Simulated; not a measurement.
# TiRu (Pm-3m): from the cell to its phonons, part 2 of 2

Wanted: vibrations and spectra of TiRu (Pm-3m); the cell is already relaxed. After the zone centre comes a 4×4×4 q mesh on a 16×16×16 k mesh.

DFT PBEsol, scalar-relativistic, plane waves, PAW; PAW set soft_1.

So far. Step 2 (Zone-centre response): Before it was imposed, the acoustic sum rule was missed by 7.8e-5 eV/Å². Small misses are needed for a sound result but don't prove that mesh and cutoff are converged. The lowest optical mode is real, 230 cm⁻¹.

**3. Phonons on a q mesh**

Stability and thermal properties need the whole zone. Linear response on a 4×4×4 q mesh gives force constants as far as a supercell of that size would.

Contents of input.yaml:

```yaml
crystal:
  lattice:
    - [3.0459098785, 0.0, 0.0]
    - [0.0, 3.0459098785, 0.0]
    - [0.0, 0.0, 3.0459098785]
  atoms:
    - { symbol: Ti, position: [0.5, 0.5, 0.5] }
    - { symbol: Ru, position: [0.0, 0.0, 0.0] }
kpoints:
  mp_grid: { grid: [16, 16, 16] }
hamiltonian:
  xc: pbesol
  pseudopotentials: { kind: paw, paw: { folder: soft_1 }, xc_functional: pbe }
scf:
  occupations: { method: methfessel_paxton, width: 0.2 }
output:
  eigenvalues: true
phonons:
  method: dfpt
  qmesh: [4, 4, 4]
  temperatures: { t_max: 1000, t_step: 50 }
  qpath:
    path:
      - [[0.0, 0.0, 0.0], [0.0, 0.5, 0.0], [0.5, 0.5, 0.0], [0.0, 0.0, 0.0], [0.5, 0.5, 0.5], [0.0, 0.5, 0.0]]
      - [[0.5, 0.5, 0.5], [0.5, 0.5, 0.0]]
    npoints: 10
```

Launch:

```console
dft run input.yaml --threads 4 --pin off --max-ram 10240MiB --backend cpu --events-out ev --progress --plain --runs-dir out
```

Numbers of over 12 decimals in the logs are rounded to 6 here.

Log:

```text
[...]
Crystal: 2 atoms, lattice volume = 28.259 Å³
Basis set: ecut = 420 eV, 515 PW (Γ), exchange–correlation on 48×48×48 points (8 copies of the dense FFT grid, shifted against one another)
Bands: 18, of which v1, the nominal top of the filled ones, is band 14 counted from 1 (13 counted from 0)
Symmetry: 48 space group operations
k-points: 165 of 4096
[...]
SCF iter   1: F=—  HF=-8296.466187 eV  |F-HF|=—  |Δ(HF+E_count)|=         —  Δρ=3.10e-1  dr2=4.52e1  ethr=3.10e-3  ⟨swp⟩=4.9  Hψ=25437  notcnv=0
[...]
SCF iter  10: F=-8291.958261 eV  HF=-8291.958261 eV  |F-HF|=7.28e-12  |Δ(HF+E_count)|=  1.82e-11  S|Δr|=    0.00e0  Δρ=1.48e-7  dr2=8.04e-12  ethr=1.00e-12  ⟨swp⟩=9.2  Hψ=18714  notcnv=0
SCF 1 converged in 10 iterations: F = -8291.958261 eV  dr2 = 8.04e-12
[...]
iter 1 solved again at ethr=2.11e-9 eV; its pass at ethr=3.10e-3 eV (dr2=5.92e-7 eV) is discarded
[...]
SCF iter   4: F=-8291.958261 eV  HF=-8291.958261 eV  |F-HF|=7.28e-12  |Δ(HF+E_count)|=  1.82e-12  S|Δr|=    0.00e0  Δρ=1.41e-7  dr2=9.92e-12  ethr=1.00e-12  ⟨swp⟩=1.6  Hψ=3798  notcnv=0
SCF 2 converged in 4 iterations: F = -8291.958261 eV  dr2 = 9.92e-12
phonons: the bands overlap, so this run is a metal and interpolates without the dipole-dipole term. If the crystal is really an insulator or semiconductor, its LO-TO splitting is missing
NSCF: frozen V_eff on 165 k-points
[...]
DFPT response loops at q = (0, 0, 0) (fractional): preconditioner auto → Kerker (q_TF=auto, 2.724 Å⁻¹) (partly filled bands, converged f_vac=0.000); β = 1.00, the filter's whole step (`scf.mixing.beta` (0.50) is not read by the response loops under this deck's `scf.mixing.preconditioner`; to damp them name `kerker` or `kerker_dos`, under which they read `scf.mixing.beta`, and type it under 1.00, their step now; both keys bind the ground state too); Broyden in place of MSR1
[...]
SCF converged after 10 iterations
[...]
Free energy (F): -8291.958261 eV
[...]
Internal energy: -8291.957361 eV  (E = F + TS)
E sigma→0 (E₀):  -8291.958036 eV
Entropy (-TS):   -0.000901 eV (-0.450 meV/atom)
Fermi energy:    19.489185 eV
[...]
--- Band table (eV; the first three rows and the last of 165) ---
  k-point 0: bands = [... 10 lower, 14.3740, 17.9562, 17.9562, 17.9562, 21.0375, 21.0375, 22.8421, 22.8421, ... 4 higher]
  k-point 1: bands = [... 10 lower, 14.4367, 17.9428, 17.9428, 17.9837, 20.9597, 21.0655, 22.6868, 22.6868, ... 4 higher]
  k-point 2: bands = [... 10 lower, 14.6183, 17.9061, 17.9061, 18.0647, 20.7347, 21.1455, 22.2906, 22.2906, ... 4 higher]
  k-point 164: bands = [... 10 lower, 15.9616, 18.0058, 18.0058, 18.0058, 20.0768, 20.0768, 22.4862, 22.4862, ... 4 higher]
--- Phonons (Γ-DFPT): 2 representative perturbations + reference (Σ response iterations 6) ---
  ASR residual: 7.423e-5 → 0.000e0 eV/Å²; symmetrization residual: 7.097e-6 eV/Å²
  ASR residual per site (eV/Å²): 7.42e-5 6.47e-5
  Γ frequencies (cm⁻¹): 0.00 0.00 0.00 229.86 229.86 229.86
--- Phonons (arbitrary-q DFPT): 10 irreducible q on the 4×4×4 mesh ---
  q = [0.0000, 0.0000, 0.0000] (star 1, of the zone-centre solve; hermiticity 2.25e-6, symmetrization 1.32e-12): -0.00 -0.00 0.00 229.86 229.86 229.86
  q = [0.0000, 0.0000, 0.2500] (star 6, 4 solved perturbations in 4032 linear systems a pass and spin channel, the states on 1296 of 4096 k-point pairs; hermiticity 8.81e-7, symmetrization 3.40e-13): 89.05 89.05 165.24 219.59 219.59 310.63
[...]
q = [0.0000, 0.2500, -0.5000] (star 12, 6 solved perturbations on 1296 of 4096 k-point pairs; hermiticity 5.50e-7, symmetrization 1.52e-14): 168.53 184.75 191.95 196.67 253.12 332.68
[...]
sum rule: each row above includes the acoustic sum rule's correction from the zone centre's row sums; it moved no ω² by more than (0.65 cm⁻¹)²
  mesh force constants: q→R imaginary residual 1.10e-18; ASR residual 7.423e-5 → 0.000e0 eV/Å²; symmetrization residual 8.882e-15 eV/Å²
  interpolated dispersion: 62 rows × 6 modes
  density of states and harmonic sums: on the 20×20×20 q-mesh, interpolated from the force constants of a 4×4×4 supercell (no non-analytic term)
  largest difference from the sums on the solved wave vectors: F 1.08e-2 eV, S 1.48e-5 and C_V 4.01e-6 eV/K
  zero-point energy: 0.080999 eV/cell   skipped modes (ω ≤ 0): 3   left out of the sums: 6.25e-5 of the cell's modes: C_V's classical limit lies that fraction below 3 k_B per atom; for a crystal, a wire or a layer, F and S can be off by more, and a phonons.interpolated_qmesh denser along its periods is the remedy for the sampling
```

It took 3.3 min on 4 threads of AMD EPYC 9R45, shared host; peak memory 3.4 GiB; 12 min of CPU time.

Numbers from this step:

| Quantity | Value |
| --- | --- |
| sum-rule residual before enforcement | 7.42e-5 eV/Å² |
| lowest frequency on the path | 0 cm⁻¹ |
| highest frequency on the path or at a solved wavevector | 379.9 cm⁻¹ |
| mean frequency | 217.8 cm⁻¹ |
| Debye temperature (second moment) | 419 K |
| logarithmic mean frequency | 208.7 cm⁻¹ |
| lowest mode on the q mesh (acoustic modes at Γ apart) | 89.05 cm⁻¹ |
| zero-point energy per atom | 40.5 meV |
| heat capacity at 300 K | 22.68 J/(mol atoms K) |
| vibrational entropy at 300 K | 26.10 J/(mol atoms K) |

Frequencies (cm⁻¹) solved at each irreducible wavevector; negative means imaginary. Frequencies by wavevector, by row:

```
q in reciprocal lattice units  star  mode 1  mode 2  mode 3  mode 4  mode 5  mode 6
                        0 0 0     1       0       0       0   229.9   229.9   229.9
                     0 0 0.25     6      89      89   165.2   219.6   219.6   310.6
                     0 0 -0.5     3   168.1   168.1   171.2   171.2   222.3   379.9
                  0 0.25 0.25    12   121.9   140.2   195.7   208.9   264.8   292.6
                  0 0.25 -0.5    12   168.5   184.8   191.9   196.7   253.1   332.7
                  0 -0.5 -0.5     3   169.3   192.4   204.4   204.4   294.3   294.3
               0.25 0.25 0.25     8   165.6   165.6   203.7   260.1   260.1   279.1
               0.25 0.25 -0.5    12   194.4   200.2   202.5   234.8   255.7   307.5
               0.25 -0.5 -0.5     6   206.5   213.5   213.5   244.8   291.8   291.8
               -0.5 -0.5 -0.5     1   228.7   228.7   228.7   277.6   277.6   277.6
```

Interpolated from a 4×4×4 q mesh. Phonon branches along the path, in cm⁻¹:

| point | branch 1 | branch 2 | branch 3 | branch 4 | branch 5 | branch 6 |
| --- | --- | --- | --- | --- | --- | --- |
| Γ | 0 | 0 | 0 | 230 | 230 | 230 |
| halfway | 89 | 89 | 165 | 220 | 220 | 311 |
| X | 168 | 168 | 171 | 171 | 222 | 380 |
| halfway | 168 | 185 | 192 | 197 | 253 | 333 |
| M | 169 | 192 | 204 | 204 | 294 | 294 |
| halfway | 122 | 140 | 196 | 209 | 265 | 293 |
| Γ | 0 | 0 | 0 | 230 | 230 | 230 |
| halfway | 166 | 166 | 204 | 260 | 260 | 279 |
| R | 229 | 229 | 229 | 278 | 278 | 278 |
| halfway | 194 | 200 | 202 | 235 | 256 | 308 |
| X | 168 | 168 | 171 | 171 | 222 | 380 |
| jump to R | 229 | 229 | 229 | 278 | 278 | 278 |
| halfway | 206 | 214 | 214 | 245 | 292 | 292 |
| M | 169 | 192 | 204 | 204 | 294 | 294 |

The phonon branches as a text plot (rows in cm⁻¹):

```
    372 |      ***                                      **
    356 |     *   *                                    *
    340 |    *     *                                  *
    324 |           *                                *
    309 |   *        *                              *
    293 |             ********                    **       ******
    277 |            *    *** *        ************       *
    261 |  *        *        ***     ** ***       ***      **
    245 | *        *           **   ****           * *       *
    230 |***    ***            ******        *****  * *****
    214 |   ** *        *******          ****    *** *     *****
    198 |     *    ***********          *          ****        **
    182 |    * *  ****    *            * **          ****     **
    166 |   *   ********** ** *         *              ***      *
    150 |      *          *          **
    135 |                  *** *       *
    119 |     *              **     *
    103 |  * *                * *    **
     87 |   *                  *
     71 | *                    *    *
     55 |  *                    ** *
     40 |**                        *
     24 |*                       *
      8 |                         *
         Γ      X      M          Γ            R        X|R     M
```

Tetrahedra on a 20×20×20 mesh, mean over bins of 5 cm-1. Interpolated from a 4×4×4 q mesh. Table of phonon density of states by wavenumber; read off at these points:

```csv
wavenumber (cm⁻¹),phonon density of states (1/cm⁻¹/cell)
2,0
18,1.0e-4
28,3.1e-4
42,8.6e-4
52,0.00133
68,0.00223
82,0.00341
92,0.00437
108,0.00614
122,0.00849
132,0.0106
148,0.0149
158,0.0195
172,0.0299
188,0.0372
198,0.0641
208,0.0724
212,0.0571
228,0.0316
238,0.0230
252,0.0201
262,0.0203
278,0.0226
292,0.0303
302,0.0189
318,0.00969
332,0.00629
342,0.0048
358,0.00307
368,0.00204
382,0
```

The partial phonon density of states has structure finer than the step of the table below, so its rows give means over 10 cm⁻¹, whole bins alone (the curve runs from -10 to 400 cm⁻¹). Peaks (cm⁻¹: height): Ru 206.8: 0.0565; Ti 193.9: 0.0203, 232.6: 0.0199, 245.5: 0.0177, 268.8: 0.0203, 292.0: 0.0289.

Phonopy on the run's constants, 19x19x19 mesh, Gaussian sigma 2.9 cm-1. Interpolated from a 4×4×4 q mesh. The partial phonon density of states by wavenumber; means over each step; values in 1/cm⁻¹/cell:

```
wavenumber (cm⁻¹)       Ru       Ti
                0   2.5e-5   1.0e-5
               10   2.1e-5   9.2e-6
               20   1.5e-4   6.8e-5
               30   2.5e-4   1.1e-4
               40   5.7e-4   2.7e-4
               50   9.1e-4   4.1e-4
               60  0.00125   5.6e-4
               70  0.00146   6.5e-4
               80  0.00256  0.00112
               90  0.00271  0.00116
              100  0.00365  0.00158
              110  0.00454  0.00191
              120  0.00593  0.00243
              130  0.00713  0.00288
              140  0.00866  0.00337
              150   0.0123  0.00439
              160   0.0166  0.00472
              170   0.0253  0.00461
              180   0.0243  0.00688
              190   0.0291   0.0154
              200   0.0460   0.0194
              210   0.0486   0.0152
              220   0.0225   0.0161
              230   0.0111   0.0179
              240  0.00594   0.0154
              250  0.00441   0.0158
              260  0.00360   0.0159
              270  0.00321   0.0182
              280  0.00244   0.0222
              290  0.00232   0.0278
              300  0.00127   0.0215
              310   5.9e-4   0.0127
              320   2.9e-4  0.00840
              330   1.9e-4  0.00652
              340   1.2e-4  0.00518
              350   6.0e-5  0.00388
              360   2.9e-5  0.00281
              370   9.2e-6  0.00185
              380        0   4.8e-4
              390        0   2.5e-6
```

Second derivatives of the energy by pair, one row for each kind of neighbour of each atom listed. Each entry sums the pair over the periodic images of the supercell that the q mesh stands for, and in a polar crystal it holds the long-range dipole part too. Force constants by pair, by row:

| atom | neighbour | distance (Å) | third of the trace (eV/Å²) | along the pair's line (eV/Å²) |
| --- | --- | --- | --- | --- |
| Ti1 | itself | 0 | 11.36 | – |
| Ti1 | Ru | 2.638 | -0.9209 | -1.826 |
| Ti1 | Ti | 3.046 | -0.4603 | -2.681 |
| Ti1 | Ti | 4.308 | -0.0841 | -0.6289 |
| Ti1 | Ru | 5.051 | 0.0372 | 0.0927 |
| Ti1 | Ti | 5.276 | -0.1273 | -0.3722 |
| Ti1 | Ti | 6.092 | -0.0098 | 0.0132 |
| Ti1 | Ru | 6.638 | -0.0012 | 0.0052 |
| Ti1 | Ti | 6.811 | 0.0038 | 0.0136 |
| Ru2 | itself | 0 | 13.84 | – |
| Ru2 | Ti | 2.638 | -0.9209 | -1.826 |
| Ru2 | Ru | 3.046 | -0.9676 | -2.188 |
| Ru2 | Ru | 4.308 | -0.0855 | -0.2926 |
| Ru2 | Ti | 5.051 | 0.0372 | 0.0927 |
| Ru2 | Ru | 5.276 | -0.0966 | -0.3414 |
| Ru2 | Ru | 6.092 | 0.0039 | -0.2762 |
| Ru2 | Ti | 6.638 | -0.0012 | 0.0052 |
| Ru2 | Ru | 6.811 | 1.00e-4 | -0.006 |

Harmonic thermodynamic functions per atom, from the density of states. Interpolated from a 4×4×4 q mesh. Thermodynamic functions, by row:

```csv
T (K),F_vib (meV/atom),S (J/mol-atom/K),C_V (J/mol-atom/K)
0,40.5,0,0
50,40.39,0.944,3.01
100,38.75,5.871,11.99
200,26.53,17.34,20.25
300,3.8,26.1,22.68
400,-26.85,32.77,23.63
500,-63.67,38.1,24.09
600,-105.5,42.51,24.34
700,-151.6,46.28,24.5
800,-201.3,49.56,24.6
900,-254.2,52.46,24.67
1000,-309.9,55.06,24.72
```

Harmonic mean-square displacement, third of the trace. Interpolated from a 4×4×4 q mesh. Mean square displacements, by row:

```csv
T (K),Ti1 U_eq (Å²),Ru2 U_eq (Å²)
0,0.00155,9.60e-4
100,0.00185,0.00126
300,0.0037,0.00284
600,0.007,0.00549
```

Symmetry leaves 10 wavevectors to solve. The lowest mode among them, the acoustic zeros apart, lies at q = (0, 0, 0.25) and is real, 89.0 cm⁻¹.

**4. Isotope substitution, element Ru, natural mass 101.07 amu**

An isotope changes the mass and not the force constants, so no new electronic calculation is needed; the shifts show which modes move this element.

The same force constants with the mass of Ru changed from 101.070 to 103.905 u (phonopy, no LO-TO term). Both lists are sorted by frequency; levels can cross, so a row need not hold one and the same mode. Modes under 3 cm⁻¹ are left out. Isotope shifts, by row:

```
          q  rank  natural mass (cm⁻¹)  changed mass (cm⁻¹)
      0 0 0     4                229.9                228.8
      0 0 0     5                229.9                228.8
      0 0 0     6                229.9                228.8
   0 0 0.25     1                89.05                88.22
   0 0 0.25     2                89.05                88.22
   0 0 0.25     3                165.2                163.2
   0 0 0.25     4                219.6                218.6
   0 0 0.25     5                219.6                218.6
   0 0 0.25     6                310.6                310.1
   0 0 -0.5     1                168.1                165.8
   0 0 -0.5     2                168.1                165.8
   0 0 -0.5     3                171.2                171.2
   0 0 -0.5     4                171.2                171.2
   0 0 -0.5     5                222.3                219.3
   0 0 -0.5     6                379.9                379.9
0 0.25 0.25     1                121.9                120.7
0 0.25 0.25     2                140.2                138.7
0 0.25 0.25     3                195.7                193.1
0 0.25 0.25     4                208.9                  208
0 0.25 0.25     5                264.8                  264
0 0.25 0.25     6                292.6                292.4
```

A mode of this element alone would shift by -1.37 %. The highest zone-centre frequency without the field goes from 229.9 to 228.8 cm⁻¹ (-0.4 %). The product of the frequency ratios over all optical modes at Γ is 0.987; the product rule, (m/m′)^(3k/2) (M′/M)^(3/2) with k = 1 such atoms and M the mass of the cell, gives 0.987.

**5. Isotope substitution, element Ti, natural mass 47.867 amu**

The same for Ti, from 47.87 to 49.94 u.

The same force constants with the mass of Ti changed from 47.867 to 49.945 u (phonopy, no LO-TO term). Both lists are sorted by frequency; levels can cross, so a row need not hold one and the same mode. Modes under 3 cm⁻¹ are left out. Isotope shifts, by row:

```csv
q,rank,natural mass (cm⁻¹),changed mass (cm⁻¹)
0 0 0,4,229.9,226.6
0 0 0,5,229.9,226.6
0 0 0,6,229.9,226.6
0 0 0.25,1,89.05,88.42
0 0 0.25,2,89.05,88.42
0 0 0.25,3,165.2,164.8
0 0 0.25,4,219.6,216.5
0 0 0.25,5,219.6,216.5
0 0 0.25,6,310.6,304.9
0 0 -0.5,1,168.1,167.6
0 0 -0.5,2,168.1,167.6
0 0 -0.5,3,171.2,168.1
0 0 -0.5,4,171.2,168.1
0 0 -0.5,5,222.3,222.3
0 0 -0.5,6,379.9,371.9
0 0.25 0.25,1,121.9,121
0 0.25 0.25,2,140.2,139.4
0 0.25 0.25,3,195.7,195.5
0 0.25 0.25,4,208.9,205.9
0 0.25 0.25,5,264.8,260.6
0 0.25 0.25,6,292.6,286.7
```

A mode of this element alone would shift by -2.10 %. The highest zone-centre frequency without the field goes from 229.9 to 226.6 cm⁻¹ (-1.4 %). The product of the frequency ratios over all optical modes at Γ is 0.958; the product rule, (m/m′)^(3k/2) (M′/M)^(3/2) with k = 1 such atoms and M the mass of the cell, gives 0.958.

**6. Results**

```
space group (within 0.01 Å)                             : Pm-3m
volume per atom                                         : 14.1 Å³
electronic character                                    : no gap on this mesh
highest optical mode at the zone centre (no LO-TO term) : 230 cm⁻¹
lowest optical zone-centre mode                         : 230 cm⁻¹
lowest mode on the q mesh (acoustic modes at Γ apart)   : 89.0 cm⁻¹
highest frequency on the path or at a solved wavevector : 380 cm⁻¹
zero-point energy per atom                              : 40.5 meV
heat capacity at 300 K                                  : 22.7 J/(mol atoms K)
vibrational entropy at 300 K                            : 26.1 J/(mol atoms K)
Debye temperature (second moment)                       : 419 K
imaginary modes on the 4×4×4 q mesh                     : none
```

The structure is a minimum as far as tested: no mode is imaginary at the 10 irreducible wavevectors of the 4×4×4 mesh, and the softest away from the acoustic zeros lies at 89 cm⁻¹. The optical modes at Γ form one degenerate level at 230 cm⁻¹. The highest mode in this list at Γ, 229.9 cm⁻¹, has its largest share on Ti (68 % of the kinetic energy). With no gap, or one that is small against the smearing, the frequencies hang on the k mesh and the smearing, most of all near Kohn anomalies. The PAW files were made for PBE and serve the other functionals too. These are harmonic frequencies at zero temperature: anharmonic shifts, linewidths and thermal expansion are left out.

[Logs are printed without paths, hosts, clocks, repeated set-up lines and the standing remarks that a program may print on its own settings, such as how far it seeks lower states.]

[Hosts, paths, dates, database ids (printed as entryN), source tags and the programs' standing remarks are cut or masked in the printed files.]
